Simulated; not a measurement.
# ScIr3C (Pm-3m): following an unstable mode, part 2 of 3

Wanted: the energy along a soft mode of ScIr3C (Pm-3m) and the structure at the end.

DFT PBEsol, scalar-relativistic, plane waves, PAW; PAW set soft_1.

So far, highest frequency on the path or at a solved wavevector (cm⁻¹): step 2 (phonons on a q mesh) 402. Also lowest frequency on the path (cm⁻¹): step 2 -340.

## Step 4: The mode frozen in, largest atomic shift 0.6 Å

The atoms are moved along the unstable eigenvector, the largest shift by 0.6 Å, with the cell fixed.

Contents of input.yaml:

```yaml
crystal:
  lattice:
    - [4.5845517381, 0.0, 0.0]
    - [0.0, 4.5845517381, 0.0]
    - [0.0, 0.0, 4.5845517381]
  atoms:
    - { symbol: Sc, position: [-0.000514172, 0.000514172, 0.000514172] }
    - { symbol: Ir, position: [0.5002157655, -0.0023130009, -0.0023130009] }
    - { symbol: Ir, position: [0.0023130009, 0.4997842345, -0.0023130009] }
    - { symbol: Ir, position: [0.0023130009, -0.0023130009, 0.4997842345] }
    - { symbol: C, position: [0.4244396876, 0.5755603124, 0.5755603124] }
kpoints:
  mp_grid: { grid: [8, 8, 8] }
hamiltonian:
  xc: pbesol
  pseudopotentials: { kind: paw, paw: { folder: soft_1 }, xc_functional: pbe }
scf:
  occupations: { method: methfessel_paxton, width: 0.2 }
output:
  forces: true
  stress: true
  eigenvalues: true
```

Command:

```bash
> dft run input.yaml --threads 4 --pin off --max-ram 10240MiB --backend cpu --events-out ev --progress --plain --runs-dir out
```

Numbers of over 12 decimals in the logs are rounded to 6 here.

Output:

```text
[...]
Crystal: 5 atoms, lattice volume = 96.359 Å³
Basis set: ecut = 420 eV, 1863 PW (Γ), exchange–correlation on 64×64×64 points (8 copies of the dense FFT grid, shifted against one another)
Bands: 40, of which v1, the nominal top of the filled ones, is band 33 counted from 1 (32 counted from 0)
Symmetry: 6 space group operations
[...]
k-points: 65 of 512 (time reversal used)
[...]
k-point 0: bands = [... 29 lower, 12.0506, 12.0506, 12.1431, 12.1832, 12.1832, 12.2203, 12.4191, 14.7599, ... 3 higher]
  k-point 1: bands = [... 29 lower, 11.6774, 11.8271, 12.0426, 12.1961, 12.3127, 12.4248, 12.4844, 14.6156, ... 3 higher]
  k-point 2: bands = [... 29 lower, 11.2553, 11.3449, 11.8100, 12.0440, 12.1965, 12.7356, 12.7772, 14.3743, ... 3 higher]
  k-point 64: bands = [... 29 lower, 11.2776, 11.6734, 11.6734, 12.1615, 12.1615, 12.1690, 13.5112, 14.0396, ... 3 higher]
[key lines of the parts left out:]
SCF converged after 10 iterations
Free energy (F): -37744.677221 eV
Fermi energy:    11.980282 eV
P = ⅓ Tr σ = 0.0082 GPa (0.082 kbar)
```

The job ended after 5.4 s (4 threads of Intel Xeon Platinum 8488C (Sapphire Rapids), shared host; peak memory 0.52 GiB).

This step gave:

```yaml
pressure: 0.008244 GPa
energy_from_the_undistorted_cell: -182.9 meV/atom
```

The energy, extrapolated to zero smearing, is -182.87 meV/atom against the undistorted cell.

The run ends at a pressure of 0.01 GPa, with forces up to 2.9 eV/Å.

## Step 5: Energy along the mode, all amplitudes (two of the runs are shown above)

An imaginary frequency means negative curvature, so the energy should fall and then rise again as anharmonic terms take over.

Numbers from this step:

```yaml
depth_at_the_lowest_point_sampled: 182.9 meV/atom
largest_atomic_shift_at_that_point: 0.6 Å
```

Table of energy from the parent by largest atomic shift:

```csv
largest atomic shift (Å),energy from the parent (meV/atom)
0.000,0
0.040,-0.839
0.080,-3.36
0.140,-10.3
0.220,-25.3
0.320,-53.3
0.450,-104
0.600,-183
```

Displacement at unit largest shift by atom:

```csv
atom,x (Å),y (Å),z (Å),size
Sc1,-0.004,0.004,0.004,0.007
Ir2,0.002,-0.018,-0.018,0.026
Ir3,0.018,-0.002,-0.018,0.026
Ir4,0.018,-0.018,-0.002,0.026
C5,-0.577,0.577,0.577,0.999
```

The lowest of the steps tried is the last one, at 0.6 Å, 183 meV/atom below the parent; the bottom of the well need not coincide with a step.

## Step 6: Relaxing from the distorted cell

Starting from the lowest point found, all atoms and the cell are let go, so that strain and other modes of the same symmetry can join in.

Edit input.yaml of step 4 so:

```diff
@@ -22 +22,6 @@
   eigenvalues: true
+relax:
+  adjacent_minimum: "off"
+  f_tol: 0.002
+  max_steps: 120
+  cell: { stress_tol: 0.03 }
```

Output:

```text
[...]
Crystal: 5 atoms, lattice volume = 96.359 Å³
Basis set: ecut = 420 eV, 1863 PW (Γ), exchange–correlation on 64×64×64 points (8 copies of the dense FFT grid, shifted against one another)
Bands: 40, of which v1, the nominal top of the filled ones, is band 33 counted from 1 (32 counted from 0)
Symmetry: 6 space group operations
[...]
k-points: 65 of 512 (time reversal used)
[...]
SCF iter   1: F=—  HF=-37752.728760 eV  |F-HF|=—  |Δ(HF+E_count)|=         —  Δρ=1.40e-1  dr2=5.02e1  ethr=3.10e-3  ⟨swp⟩=5.0  Hψ=8666  notcnv=0
[...]
SCF iter  10: F=-37744.677221 eV  HF=-37744.677221 eV  |F-HF|=7.49e-9  |Δ(HF+E_count)|=   8.77e-8  S|Δr|=    0.00e0  Δρ=8.27e-6  dr2=8.32e-8  ethr=1.52e-10  ⟨swp⟩=5.6  Hψ=10920  notcnv=0
SCF 1 converged in 10 iterations: F = -37744.677221 eV  dr2 = 8.32e-8
[...]
relax step   1: F+E_penalty+E_count = -37744.67722069 eV  Δ(F+E_penalty+E_count) = +0.000e0 eV  max|allowed force component| = 1.652e0 eV/Å  Δτ_max = 0.0000 Å  P = +0.008 GPa  Ω = 96.359 Å³  (10 SCF iters, dr2 threshold 1.00e-7 eV, accepted)
Crystal: 5 atoms, lattice volume = 96.614 Å³
[...]
SCF iter   7: F=-37745.695928 eV  HF=-37745.695929 eV  |F-HF|=1.06e-7  |Δ(HF+E_count)|=   2.10e-7  S|Δr|=    0.00e0  Δρ=1.19e-5  dr2=1.82e-7  ethr=7.58e-10  ⟨swp⟩=6.5  Hψ=9911  notcnv=0
SCF 2 converged in 7 iterations: F = -37745.695928 eV  dr2 = 1.82e-7
[...]
relax step   2: F+E_penalty+E_count = -37745.69592847 eV  Δ(F+E_penalty+E_count) = -1.019e0 eV  max|allowed force component| = 2.204e0 eV/Å  Δτ_max = 0.1986 Å  P = +0.036 GPa  Ω = 96.614 Å³  energy of the carried Pulay correction = -8.248e-5 eV  (7 SCF iters, dr2 threshold 5.00e-7 eV, accepted)
Crystal: 5 atoms, lattice volume = 97.089 Å³
Basis set: ecut = 420 eV, 1905 PW (Γ), exchange–correlation on 64×64×64 points (8 copies of the dense FFT grid, shifted against one another)
[...]
SCF iter   7: F=-37747.117991 eV  HF=-37747.117991 eV  |F-HF|=1.20e-7  |Δ(HF+E_count)|=   1.70e-6  S|Δr|=    0.00e0  Δρ=2.12e-5  dr2=2.97e-7  ethr=7.58e-10  ⟨swp⟩=7.4  Hψ=11351  notcnv=0
SCF 3 converged in 7 iterations: F = -37747.117991 eV  dr2 = 2.97e-7
relax step   3: F+E_penalty+E_count = -37747.11799117 eV  Δ(F+E_penalty+E_count) = -1.422e0 eV  max|allowed force component| = 2.530e0 eV/Å  Δτ_max = 0.1950 Å  P = +0.342 GPa  Ω = 97.089 Å³  energy of the carried Pulay correction = -2.352e-4 eV  (7 SCF iters, dr2 threshold 5.00e-7 eV, accepted)
[... from here on, the SCF cycles and remarks between the steps are left out ...]
relax step   4: F+E_penalty+E_count = -37749.14138529 eV  Δ(F+E_penalty+E_count) = -2.023e0 eV  max|allowed force component| = 2.234e0 eV/Å  Δτ_max = 0.1930 Å  P = +3.181 GPa  Ω = 97.167 Å³  energy of the carried Pulay correction = -2.601e-4 eV  (8 SCF iters, dr2 threshold 5.00e-7 eV, accepted)
relax step   5: F+E_penalty+E_count = -37751.05960022 eV  Δ(F+E_penalty+E_count) = -1.918e0 eV  max|allowed force component| = 1.511e0 eV/Å  Δτ_max = 0.1437 Å  P = -0.370 GPa  Ω = 104.648 Å³  energy of the carried Pulay correction = -2.569e-3 eV  (8 SCF iters, dr2 threshold 5.00e-7 eV, accepted)
relax step   6: F+E_penalty+E_count = -37751.98827653 eV  Δ(F+E_penalty+E_count) = -9.287e-1 eV  max|allowed force component| = 1.482e0 eV/Å  Δτ_max = 0.1947 Å  P = +3.921 GPa  Ω = 105.602 Å³  energy of the carried Pulay correction = -2.851e-3 eV  (8 SCF iters, dr2 threshold 5.00e-7 eV, accepted)
relax step   7: F+E_penalty+E_count = -37752.84876503 eV  Δ(F+E_penalty+E_count) = -8.605e-1 eV  max|allowed force component| = 1.049e0 eV/Å  Δτ_max = 0.1777 Å  P = -0.991 GPa  Ω = 103.118 Å³  energy of the carried Pulay correction = -2.111e-3 eV  (8 SCF iters, dr2 threshold 5.00e-7 eV, accepted)
relax step   8: F+E_penalty+E_count = -37753.64025701 eV  Δ(F+E_penalty+E_count) = -7.915e-1 eV  max|allowed force component| = 9.931e-1 eV/Å  Δτ_max = 0.1539 Å  P = -3.374 GPa  Ω = 98.865 Å³  energy of the carried Pulay correction = -7.998e-4 eV  (7 SCF iters, dr2 threshold 5.00e-7 eV, accepted)
relax step   9: F+E_penalty+E_count = -37754.47230042 eV  Δ(F+E_penalty+E_count) = -8.320e-1 eV  max|allowed force component| = 1.147e0 eV/Å  Δτ_max = 0.1531 Å  P = -4.363 GPa  Ω = 94.262 Å³  energy of the carried Pulay correction = +6.853e-4 eV  (7 SCF iters, dr2 threshold 5.00e-7 eV, accepted)
relax step  10: F+E_penalty+E_count = -37755.33761177 eV  Δ(F+E_penalty+E_count) = -8.653e-1 eV  max|allowed force component| = 1.443e0 eV/Å  Δτ_max = 0.1505 Å  P = -3.218 GPa  Ω = 89.164 Å³  energy of the carried Pulay correction = +2.416e-3 eV  (7 SCF iters, dr2 threshold 5.00e-7 eV, accepted)
relax step  11: F+E_penalty+E_count = -37756.16755244 eV  Δ(F+E_penalty+E_count) = -8.299e-1 eV  max|allowed force component| = 1.535e0 eV/Å  Δτ_max = 0.1632 Å  P = -0.494 GPa  Ω = 83.930 Å³  energy of the carried Pulay correction = +4.295e-3 eV  (7 SCF iters, dr2 threshold 5.00e-7 eV, accepted)
relax step  12: F+E_penalty+E_count = -37756.59381143 eV  Δ(F+E_penalty+E_count) = -4.263e-1 eV  max|allowed force component| = 5.051e-1 eV/Å  Δτ_max = 0.1948 Å  P = +3.100 GPa  Ω = 79.207 Å³  energy of the carried Pulay correction = +6.087e-3 eV  (7 SCF iters, dr2 threshold 5.00e-7 eV, accepted)
relax step  13: F+E_penalty+E_count = -37756.62474002 eV  Δ(F+E_penalty+E_count) = -3.093e-2 eV  max|allowed force component| = 4.388e-1 eV/Å  Δτ_max = 0.0519 Å  P = +0.233 GPa  Ω = 81.054 Å³  energy of the carried Pulay correction = +5.375e-3 eV  (6 SCF iters, dr2 threshold 5.00e-7 eV, accepted)
relax step  14: F+E_penalty+E_count = -37756.66473236 eV  Δ(F+E_penalty+E_count) = -3.999e-2 eV  max|allowed force component| = 1.000e-1 eV/Å  Δτ_max = 0.0317 Å  P = -0.036 GPa  Ω = 80.509 Å³  energy of the carried Pulay correction = +5.583e-3 eV  (6 SCF iters, dr2 threshold 5.00e-7 eV, accepted)
relax step  15: F+E_penalty+E_count = -37756.67118010 eV  Δ(F+E_penalty+E_count) = -6.448e-3 eV  max|allowed force component| = 1.351e-2 eV/Å  Δτ_max = 0.0322 Å  P = +0.246 GPa  Ω = 80.132 Å³  energy of the carried Pulay correction = +5.728e-3 eV  (6 SCF iters, dr2 threshold 5.00e-7 eV, accepted)
relax step  16: F+E_penalty+E_count = -37756.67177486 eV  Δ(F+E_penalty+E_count) = -5.948e-4 eV  max|allowed force component| = 7.235e-3 eV/Å  Δτ_max = 0.0058 Å  P = -0.035 GPa  Ω = 80.251 Å³  energy of the carried Pulay correction = +5.682e-3 eV  (4 SCF iters, dr2 threshold 5.00e-7 eV, accepted)
relax step  17: F+E_penalty+E_count = -37756.67181318 eV  Δ(F+E_penalty+E_count) = -3.832e-5 eV  max|allowed force component| = 2.017e-3 eV/Å  Δτ_max = 0.0024 Å  P = +0.015 GPa  Ω = 80.233 Å³  energy of the carried Pulay correction = +5.689e-3 eV  (5 SCF iters, dr2 threshold 1.16e-8 eV, accepted)
relax step  18: F+E_penalty+E_count = -37756.67181204 eV  Δ(F+E_penalty+E_count) = +1.139e-6 eV  max|allowed force component| = 8.698e-5 eV/Å  Δτ_max = 0.0003 Å  P = +0.000 GPa  Ω = 80.237 Å³  energy of the carried Pulay correction = +5.687e-3 eV  (5 SCF iters, dr2 threshold 2.54e-10 eV, accepted)
relax step  19: F+E_penalty+E_count = -37756.68212514 eV  Δ(F+E_penalty+E_count) = -1.031e-2 eV  max|allowed force component| = 1.167e-3 eV/Å  Δτ_max = 0.0000 Å  P = +0.209 GPa  Ω = 80.237 Å³  stress off target by 3.39e-1 GPa  SCF on the basis re-selected at this cell (its energy is not comparable with the rows above)  (6 SCF iters)
relax step  20: F+E_penalty+E_count = -37756.68255531 eV  Δ(F+E_penalty+E_count) = -4.302e-4 eV  max|allowed force component| = 2.746e-3 eV/Å  Δτ_max = 0.0061 Å  P = +0.021 GPa  Ω = 80.366 Å³  energy of the carried Pulay correction = -5.906e-5 eV  (5 SCF iters, dr2 threshold 2.87e-7 eV, accepted)
relax step  21: F+E_penalty+E_count = -37756.68255766 eV  Δ(F+E_penalty+E_count) = -2.349e-6 eV  max|allowed force component| = 1.522e-4 eV/Å  Δτ_max = 0.0010 Å  P = -0.000 GPa  Ω = 80.379 Å³  energy of the carried Pulay correction = -6.527e-5 eV  (5 SCF iters, dr2 threshold 2.99e-9 eV, accepted)
[...]
SCF iter   5: F=-37756.682621 eV  HF=-37756.682621 eV  |F-HF|=2.18e-11  |Δ(HF+E_count)|=  7.28e-12  S|Δr|=    0.00e0  Δρ=6.11e-8  dr2=5.71e-12  ethr=1.00e-12  ⟨swp⟩=5.0  Hψ=10521  notcnv=0
SCF 22 converged in 5 iterations: F = -37756.682621 eV  dr2 = 5.71e-12
relax step  22: F+E_penalty+E_count = -37756.68262094 eV  Δ(F+E_penalty+E_count) = -6.329e-5 eV  max|allowed force component| = 1.529e-4 eV/Å  Δτ_max = 0.0000 Å  P = -0.000 GPa  Ω = 80.379 Å³  stress off target by 3.52e-3 GPa  SCF on the basis re-selected at this cell (its energy is not comparable with the rows above)  (5 SCF iters)
[...]
SCF converged after 5 iterations
[...]
Free energy (F): -37756.682621 eV
[...]
Internal energy: -37756.687118 eV  (E = F + TS)
E sigma→0 (E₀):  -37756.683745 eV
Entropy (-TS):   0.004497 eV (0.899 meV/atom)
Fermi energy:    16.012385 eV
[...]
--- Forces (eV/Å), atoms counted from 1 ---
  atom   1  Sc    -0.00015285     0.00015285     0.00015285
  atom   2  Ir    -0.00008293    -0.00008157    -0.00008157
  atom   3  Ir     0.00008157     0.00008293    -0.00008157
  atom   4  Ir     0.00008157    -0.00008157     0.00008293
  atom   5  C      0.00007309    -0.00007309    -0.00007309
  max |Σ_I F_I| component: 4.46e-7 eV/Å
--- Stress (GPa, compression-positive) ---
       -0.000171       0.001672       0.001672
        0.001672      -0.000171      -0.001672
        0.001672      -0.001672      -0.000171
  P = ⅓ Tr σ = -0.0002 GPa (-0.002 kbar)
--- Band table (eV; the first three rows and the last of 65) ---
  k-point 0: bands = [... 29 lower, 14.6539, 14.7066, 15.4150, 16.4506, 16.4506, 16.9538, 17.9099, 18.8686, ... 3 higher]
  k-point 1: bands = [... 29 lower, 14.7197, 14.7307, 15.4665, 16.4343, 16.4872, 17.1520, 17.7893, 18.8395, ... 3 higher]
  k-point 2: bands = [... 29 lower, 14.6031, 14.7977, 15.6560, 16.3391, 16.3786, 17.5246, 17.7396, 18.7854, ... 3 higher]
  k-point 64: bands = [... 29 lower, 14.2911, 14.2911, 15.0721, 15.1382, 15.1382, 15.9127, 18.5260, 18.5260, ... 3 higher]
--- Relaxed structure (20 steps of the walk, 20 accepted, 2 SCFs on fresh bases) ---
  F+E_penalty+E_count = -37756.68262094 eV   max|allowed force component| = 1.529e-4 eV/Å   (the final SCF, on the basis selected at the relaxed cell)
  cell:  # Å, volume = 80.3794 Å³
    - [4.431540, 0.673893, 0.673893]
    - [0.673893, 4.431540, -0.673893]
    - [0.673893, -0.673893, 4.431540]
  atoms:
    - { symbol: Sc, position: [-0.188113, 0.188113, 0.188113] }
    - { symbol: Ir, position: [0.485896, -0.103991, -0.103991] }
    - { symbol: Ir, position: [0.103991, 0.514104, -0.103991] }
    - { symbol: Ir, position: [0.103991, -0.103991, 0.514104] }
    - { symbol: C, position: [0.423004, 0.576996, 0.576996] }
```

The job ended after 100 s (4 threads; peak memory 0.58 GiB; 6.2 min of CPU time).

Relaxation path:

```csv
step,energy less that of the first step (eV),largest force component (eV/Å),pressure (GPa),volume (Å³)
1,0.0000,1.6524,0.01,96.36
2,-1.0187,2.2041,0.04,96.61
3,-2.4408,2.5303,0.34,97.09
4,-4.4642,2.2337,3.18,97.17
5,-6.3824,1.5107,-0.37,104.65
6,-7.3111,1.4823,3.92,105.60
7,-8.1715,1.0488,-0.99,103.12
8,-8.9630,0.9931,-3.37,98.87
9,-9.7951,1.1472,-4.36,94.26
10,-10.6604,1.4429,-3.22,89.16
11,-11.4903,1.5355,-0.49,83.93
12,-11.9166,0.5051,3.10,79.21
13,-11.9475,0.4388,0.23,81.05
14,-11.9875,0.1000,-0.04,80.51
15,-11.9940,0.0135,0.25,80.13
16,-11.9946,0.0072,-0.03,80.25
17,-11.9946,0.0020,0.01,80.23
18,-11.9946,0.0001,0.00,80.24
19*,-12.0049,0.0012,0.21,80.24
20,-12.0053,0.0027,0.02,80.37
21,-12.0053,0.0002,0.00,80.38
22*,-12.0054,0.0002,0.00,80.38
```

Relaxation steps marked * repeat the geometry before them on a plane-wave basis chosen anew for their cell, so energy and pressure can jump there.

Forces are held to the 6 operations that the run works with; a distortion that breaks them can't arise in this run.

```csv
cell as run,before,after,change
a (Å),4.585,4.533,-1.1 %
b (Å),4.585,4.533,-1.1 %
c (Å),4.585,4.533,-1.1 %
α (°),90.00,105.58,+17.3 %
β (°),90.00,74.42,-17.3 %
γ (°),90.00,74.42,-17.3 %
volume (Å³/atom),19.27,16.08,-16.6 %
```

The atoms that moved most (Å, as changes of fractional coordinates times the final cell):

```csv
atom,dx,dy,dz,length
Sc1,-0.579,0.579,0.579,1.002
Ir2,-0.200,-0.392,-0.392,0.589
Ir3,0.392,0.200,-0.392,0.589
Ir4,0.392,-0.392,0.200,0.589
C5,-0.004,0.004,0.004,0.008
```

The relaxed structure:

```xyz
5
Lattice="4.4315 0.6739 0.6739 0.6739 4.4315 -0.6739 0.6739 -0.6739 4.4315" Properties=species:S:1:pos:R:3 pbc="T T T"
Sc   -0.5801    0.5801    0.5801
Ir    2.0131   -0.0633   -0.0633
Ir    0.7372    2.4184   -0.7372
Ir    0.7372   -0.7372    2.4184
C     2.6522    2.4532    2.4532
```

This step gave:

| Property | Result |
| --- | --- |
| pressure | -1.71e-4 GPa |
| volume per atom | 16.08 Å³ |

The distorted start has space group R3m; the relaxation ends in R3m.

## Step 7: The new phase in its own primitive cell

The relaxed structure is symmetrised, reduced to its primitive cell and relaxed tightly, as its phonons need.

input.yaml, the sections that differ from step 6:

```yaml
crystal:
  lattice:
    - [3.6100860724, 2.0842841657, 1.7804061781]
    - [-3.6100860724, 2.0842841657, 1.7804061781]
    - [0.0, -4.1685683313, 1.7804061781]
  atoms:
    - { symbol: Sc, position: [0.8118867951, 0.8118867951, 0.8118867951] }
    - { symbol: Ir, position: [0.1039905187, 0.1039905187, 0.4858956462] }
    - { symbol: Ir, position: [0.4858956462, 0.1039905187, 0.1039905187] }
    - { symbol: Ir, position: [0.1039905187, 0.4858956462, 0.1039905187] }
    - { symbol: C, position: [0.4230038042, 0.4230038042, 0.4230038042] }
kpoints:
  mp_grid: { grid: [9, 9, 9] }
relax:
  adjacent_minimum: "off"
  f_tol: 0.001
  max_steps: 60
  cell: { stress_tol: 0.01 }
# hamiltonian, scf, output: as in step 6
```

Output:

```text
[...]
Crystal: 5 atoms, lattice volume = 80.379 Å³
Basis set: ecut = 420 eV, 1565 PW (Γ), exchange–correlation on 64×64×64 points (8 copies of the dense FFT grid, shifted against one another)
Bands: 40, of which v1, the nominal top of the filled ones, is band 33 counted from 1 (32 counted from 0)
Symmetry: 6 space group operations
[...]
k-points: 85 of 729 (time reversal used)
[...]
cell:  # Å, volume = 80.4025 Å³
    - [3.610368, 2.084447, 1.780640]
    - [-3.610368, 2.084447, 1.780640]
    - [0, -4.168894, 1.780640]
  atoms:
    - { symbol: Sc, position: [0.811935, 0.811935, 0.811935] }
    - { symbol: Ir, position: [0.104006, 0.104006, 0.485715] }
    - { symbol: Ir, position: [0.485715, 0.104006, 0.104006] }
    - { symbol: Ir, position: [0.104006, 0.485715, 0.104006] }
    - { symbol: C, position: [0.423106, 0.423106, 0.423106] }
[key lines of the parts left out:]
SCF converged after 5 iterations
Free energy (F): -37756.680001 eV
Fermi energy:    16.009140 eV
P = ⅓ Tr σ = 0.0004 GPa (0.004 kbar)
```

The job ended after 27 s (4 threads; peak memory 0.58 GiB; 100 s of CPU time).

Little changed from the start: no atom moved by 0.005 Å and no cell edge by 0.1 %.

Numbers from this step:

| Property | Result |
| --- | --- |
| pressure | 4.20e-4 GPa |

The largest force component left is 0.19 meV/Å and the pressure is 0.000 GPa, within the tolerances set. The cell now holds 16.08 Å³/atom.

[end of part 2 of 3]

[Logs are printed without paths, hosts, clocks, repeated set-up lines and the standing remarks that a program may print on its own settings, such as how far it seeks lower states.]

[Hosts, paths, dates, database ids (printed as entryN), source tags and the programs' standing remarks are cut or masked in the printed files.]
